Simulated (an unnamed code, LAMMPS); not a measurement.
## Ionic liquid MMIM+ dicyanamide with Li salt at 350 K (69 atoms): a reference run and its variants

Density of this cell: 1.19 g/cm³. The cell holds 69 atoms: 23 C, 18 N, 27 H and 1 Li. Its edges and angles: a = 9.214 Å, b = 9.214 Å, c = 9.214 Å, α = 90.0°, β = 90.0°, γ = 90.0°. 3 MMIM+, 4 dicyanamide, 1 Li+ placed at random, at 1.19 g/cm³; overlaps pushed apart, then 10 ps at 700 K with Joung-Cheatham ions (J. Phys. Chem. B 112, 9020 (2008)); MMFF94 bonds, angles, torsions, charges and radii (Halgren, J. Comput. Chem. 17, 490 (1996)) in harmonic and 12-6 forms; charges of ions scaled by 0.8. Snapshot after 30 ps at 350 K and fixed volume.

Geometry: as in the input.

Reference run: Kohn-Sham DFT, PBE+D4, PAW (set soft_2), plane waves (unnamed code), cutoff 420 eV, Γ point, fixed occupations.

```
r.m.s. force component                           : 1.436 eV/Å
pressure                                         : -3.045 GPa
gap (highest filled to lowest empty level) : 2.603 eV
SCF cycles                                       : 11
time                                             : 5.7 s on 4 threads of Arm Neoverse V2, shared host
```

Q: Estimate how much each variant changes the results, and its time and memory.
- functional HSE06+D4
- cutoff 250 eV
- functional PBE0+D4
- own harder PAW set (870 eV)

Differences are against the plane-wave reference (Kohn-Sham DFT, PBE+D4, PAW (set soft_2), plane waves), whose r.m.s. force component is 1.44 eV/Å. Energies are set beside the reference only for runs with its functional, potentials and electron count. The program adds a Pulay correction for the finite basis to its stress, so pressure follows the cutoff otherwise than in a code without one. Times are for 4 threads of Arm Neoverse V2, shared host. The reference's time includes ELF and grids, which some other runs skip.

| run | Δ force, r.m.s. (meV/Å) | share of r.m.s. force (%) | Δ energy (meV/atom) | Δ pressure (GPa) | Δ gap (eV) | cycles | time | host memory (GiB) |
| --- | --- | --- | --- | --- | --- | --- | --- | --- |
| reference | - | - | - | - | - | 11 | 5.7 s | 0.77 |
| functional HSE06+D4 | 431 | 30.0 | - | -3.12 | 1.40 | 21 | 48 s | 1.4 |
| cutoff 250 eV | 291 | 20.3 | 466 | 2.44 | 0.0265 | 12 | 3.6 s | 0.47 |
| functional PBE0+D4 | 442 | 30.8 | - | -3.22 | 2.17 | 19 | 47 s | 1.4 |
| own harder PAW set (870 eV) | 8.34 | 0.581 | - | -0.0142 | 0.002 | 14 | 15 s | 1.8 |

Among the changes of functional, dispersion, potentials or spin set against this reference, functional PBE0+D4 moves the forces most, by 442 meV/Å r.m.s. (31 %). The setting cutoff 250 eV changes forces by 291 meV/Å r.m.s. The gap changes by +1.40 eV with HSE06 (besides, the parameters of the dispersion term change with the functional). 

[Logs are printed without paths, hosts, clocks, repeated set-up lines and the standing remarks that a program may print on its own settings, such as how far it seeks lower states.]

[Hosts, paths, dates, database ids (printed as entryN), source tags and the programs' standing remarks are cut or masked in the printed files.]

[The MMFF94 radii named for the starting cell were scaled by 0.96; in molecules described by MMFF94, hydrogen bound to N, O or S took a small fixed 12-6 site in their place.]
